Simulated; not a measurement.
# Predicting a coupling of CoSb2O6 from a short series in U

How does one exchange coupling of CoSb2O6 follow the Hubbard U? One row of the series is withheld as a test of the fit.

Program: an electronic-structure code. Level of theory: PBEsol with U = 3.5 eV on Co d; plane-wave spin-polarised DFT, collinear, default PAW files, exchange couplings from one run's states. Results are calculated unless marked as measured.

In doubt: couplings from runs with rigid moments are approximate, which bears on exchange couplings and what follows from them.

### 1. The starting structure

The structure is tetragonal, space group P4_2/mnm (No. 136). The conventional cell has a = 4.649 Å, b = 4.649 Å, c = 9.276 Å, α = 90.00°, β = 90.00°, γ = 90.00°. Nearest to Co lie 6 O at 2.03 to 2.07 Å. Nearest to Sb lie 6 O at 1.98 to 1.99 Å. O has 2 Sb at 1.99 Å and 1 Co at 2.07 Å nearest. Nearest to O lie 2 Sb at 1.98 Å and 1 Co at 2.03 Å. Farther neighbours and most contacts between anions are not listed.

### 2. The reference run

File input.yaml:

```yaml
crystal:
  lattice:
    - [4.6495, 0.0, 0.0]
    - [0.0, 9.299, 0.0]
    - [0.0, 0.0, 9.2763]
  atoms:
    - { symbol: Co, position: [0.0, 0.0, 0.0], spin: 2.5 }
    - { symbol: Co, position: [0.0, 0.5, 0.0], spin: -2.5 }
    - { symbol: Co, position: [0.5, 0.25, 0.5], spin: 2.5 }
    - { symbol: Co, position: [0.5, 0.75, 0.5], spin: -2.5 }
    - { symbol: Sb, position: [0.0, 0.0, 0.3358] }
    - { symbol: Sb, position: [0.0, 0.5, 0.3358] }
    - { symbol: Sb, position: [0.5, 0.25, 0.8358] }
    - { symbol: Sb, position: [0.5, 0.75, 0.8358] }
    - { symbol: Sb, position: [0.5, 0.25, 0.1642] }
    - { symbol: Sb, position: [0.5, 0.75, 0.1642] }
    - { symbol: Sb, position: [0.0, 0.0, 0.6642] }
    - { symbol: Sb, position: [0.0, 0.5, 0.6642] }
    - { symbol: O, position: [0.3026, 0.1513, 0.3264] }
    - { symbol: O, position: [0.3026, 0.6513, 0.3264] }
    - { symbol: O, position: [0.1974, 0.4013, 0.8264] }
    - { symbol: O, position: [0.1974, 0.9013, 0.8264] }
    - { symbol: O, position: [0.6974, 0.3487, 0.3264] }
    - { symbol: O, position: [0.6974, 0.8487, 0.3264] }
    - { symbol: O, position: [0.8026, 0.0987, 0.8264] }
    - { symbol: O, position: [0.8026, 0.5987, 0.8264] }
    - { symbol: O, position: [0.8026, 0.0987, 0.1736] }
    - { symbol: O, position: [0.8026, 0.5987, 0.1736] }
    - { symbol: O, position: [0.6974, 0.3487, 0.6736] }
    - { symbol: O, position: [0.6974, 0.8487, 0.6736] }
    - { symbol: O, position: [0.1974, 0.4013, 0.1736] }
    - { symbol: O, position: [0.1974, 0.9013, 0.1736] }
    - { symbol: O, position: [0.3026, 0.1513, 0.6736] }
    - { symbol: O, position: [0.3026, 0.6513, 0.6736] }
    - { symbol: O, position: [0.3082, 0.1541, 0.0] }
    - { symbol: O, position: [0.3082, 0.6541, 0.0] }
    - { symbol: O, position: [0.1918, 0.4041, 0.5] }
    - { symbol: O, position: [0.1918, 0.9041, 0.5] }
    - { symbol: O, position: [0.6918, 0.3459, 0.0] }
    - { symbol: O, position: [0.6918, 0.8459, 0.0] }
    - { symbol: O, position: [0.8082, 0.0959, 0.5] }
    - { symbol: O, position: [0.8082, 0.5959, 0.5] }
magnetization:
  spin_polarized: true
kpoints:
  mp_grid: { grid: [6, 3, 4] }
  band_path:
    path:
      - [0.0, 0.0, 0.0]
      - [0.5, 0.0, 0.0]
      - [0.5, 0.5, 0.0]
      - [0.0, 0.0, 0.0]
      - [0.0, 0.0, 0.5]
      - [0.5, 0.5, 0.5]
      - [0.0, 0.5, 0.0]
    npoints: 11
hamiltonian:
  xc: pbesol
  hubbard:
    sites: [{ species: Co, l: d, u_eff: 3.5, starting_ns: occupation_matrices }]
    projectors: ortho-atomic
scf:
  occupations: { method: fermi_dirac, width: 0.05 }
  lower_state_search: "off"
output:
  write_bands: true
  eigenstates:
    nscf_kmesh: { grid: [8, 4, 4] }
    top_band: c332
    exchange_couplings: { magnetic: [{ species: Co }], moments: rigid }
checkpoint:
  read: ground.run
```

Started as:

```console
$ dft run input.yaml --threads 32 --pin off --max-ram 92160MiB --backend cuda --events-out ev --progress --plain --runs-dir out --max-vram 78GiB
```

Numbers of over 12 decimals in the logs are rounded to 6 here.

Output:

```text
[...]
k-point 23 ↓: bands = ["-85.0275", "-85.0275", "-81.8121", "-81.8121", "-48.8185", "-48.8185", "-48.6283", "-48.6283", "-47.8576", "-47.8576", "-45.4275", "-45.4275", "-45.3891", "-45.3891", "-45.0558", "-45.0558", "-19.0791", "-19.0791", "-19.0717", "-19.0717", "-19.0498", "-19.0498", "-19.0426", "-19.0426", "-18.9364", "-18.9364", "-18.9286", "-18.9286", "-18.9273", "-18.9273", "-18.9214", "-18.9214", "-18.8280", [...]
Occupation matrices written to <dir>
[key lines of the parts left out:]
SCF converged after 12 iterations
```

Run time: 39 s. Hardware: 1 × NVIDIA GB200 with 32 threads of Arm Neoverse V2, shared host; peak memory 5.9 GiB.

The state is antiferromagnetic, the couplings are taken by the formula for rigid moments, and E = −Σ J_ij e_i·e_j over ordered pairs of unit vectors. The series follows the Co–Co pairs at 6.58 Å that are the strongest in this run (other pairs at that distance have -0.0928 to -0.0928 meV and are not followed). The other runs read the same saved state with another U_eff and converge it again.

### 3. The series

| U (eV) | J (meV) | mean-field temperature (K) | largest moment (μB) | cheapest rotation on the mesh | gap |
| --- | --- | --- | --- | --- | --- |
| 0 | -3.895 | 65.8 | 2.47 | negative | none |
| 2.1 | ? | ? | ? | ? | ? |
| 3.5 | -1.992 | 33.1 | 2.54 | negative | open |
| 4.9 | -1.517 | 25.2 | 2.57 | negative | open |

The cheapest rotation is the lowest energy of a small turn of the moments; a negative one marks a state that is not the lowest by its couplings. Wanted: J at U = 2.1 eV.

### 4. The fit

As a first guess: antiferromagnetic exchange by virtual hops, direct or through an anion, goes as t²/(U + Δ) in its simplest form, with a hopping t and an offset Δ that U does not change. Then 1/|J| is a straight line in U: 1/|J| = a + b U.

| x = U | y = 1/\|J\| | x − x̄ | y − ȳ | fit |
| --- | --- | --- | --- | --- |
| 0 | 0.2567 | -2.80 | -0.216 | 0.2492 |
| 3.5 | 0.5020 | 0.700 | 0.0294 | 0.5285 |
| 4.9 | 0.6592 | 2.1 | 0.187 | 0.6403 |

With x̄ = 2.800 and ȳ = 0.4726, least squares gives b = Σ(x − x̄)(y − ȳ)/Σ(x − x̄)² = 0.07982 and a = ȳ − b x̄ = 0.2492. At x = 2.1 the line gives y = 0.4168, so J = -2.40 meV.

### 5. Outcome

```json
{
 "J predicted by the fit": "-2.40 meV",
 "J of the withheld run": "-2.63 meV",
 "mean-field temperature of the withheld run": "43.9 K",
 "largest moment of the withheld run": "2.51 μB",
 "its cheapest rotation and gap": "negative, open"
}
```

What this shows: The fit predicts -2.40 meV, and the withheld run gave -2.63 meV: a miss of 8.9 %. The line holds the rows used within 6 % of J. No offset Δ is read from this fit. In 4 of the 4 runs the program gave no Tyablikov temperature (state not lowest). In every row the state is not the lowest by its own couplings, so another order may lie lower. Where the cheapest rotation is negative the state is not the lowest by its own couplings, or nearly so, and the mean-field temperature can be that of another order; the fit is made on J alone.

What this leaves open: Couplings at rigid moments can miss size and sign. Temperatures are mean-field values for classical spins, which lie above the model's own transition. Against total energies, these couplings put the other orders at 8.4 meV («ferro ++», self-consistent 7.0), 8.3 meV («antiferro q=(0,0,1/2) +−+−», self-consistent 7.6), 8.2 meV («antiferro q=(1/2,1/2,0) +−+−», self-consistent 7.7) and 8.7 meV («antiferro +−», self-consistent 8.6) a magnetic atom above «antiferro q=(0,1/2,0) +−+−» (free energies at a smearing of 0.05 eV; pairs out to 10.4 Å, the last 1 Å of which moves the sums by up to 0.0078 meV; q in fractions of the reciprocal vectors of the smallest cell). The cell is a database entry; whether it is the phase that this substance takes at low temperature was not checked, so the results belong to this structure alone. The program's own search for lower states was off in the run that this rests on.

[Logs and program files are shortened in this print: banners, set-up blocks, solver, clock and traceback lines can be left out without a mark of their own.]

[Logs are printed without paths, hosts, clocks, repeated set-up lines and the standing remarks that a program may print on its own settings, such as how far it seeks lower states.]

[Hosts, paths, dates, database ids (printed as entryN), source tags and the programs' standing remarks are cut or masked in the printed files.]

[Where a cell is said to come from a database of computed structures, the database is the Materials Project.]
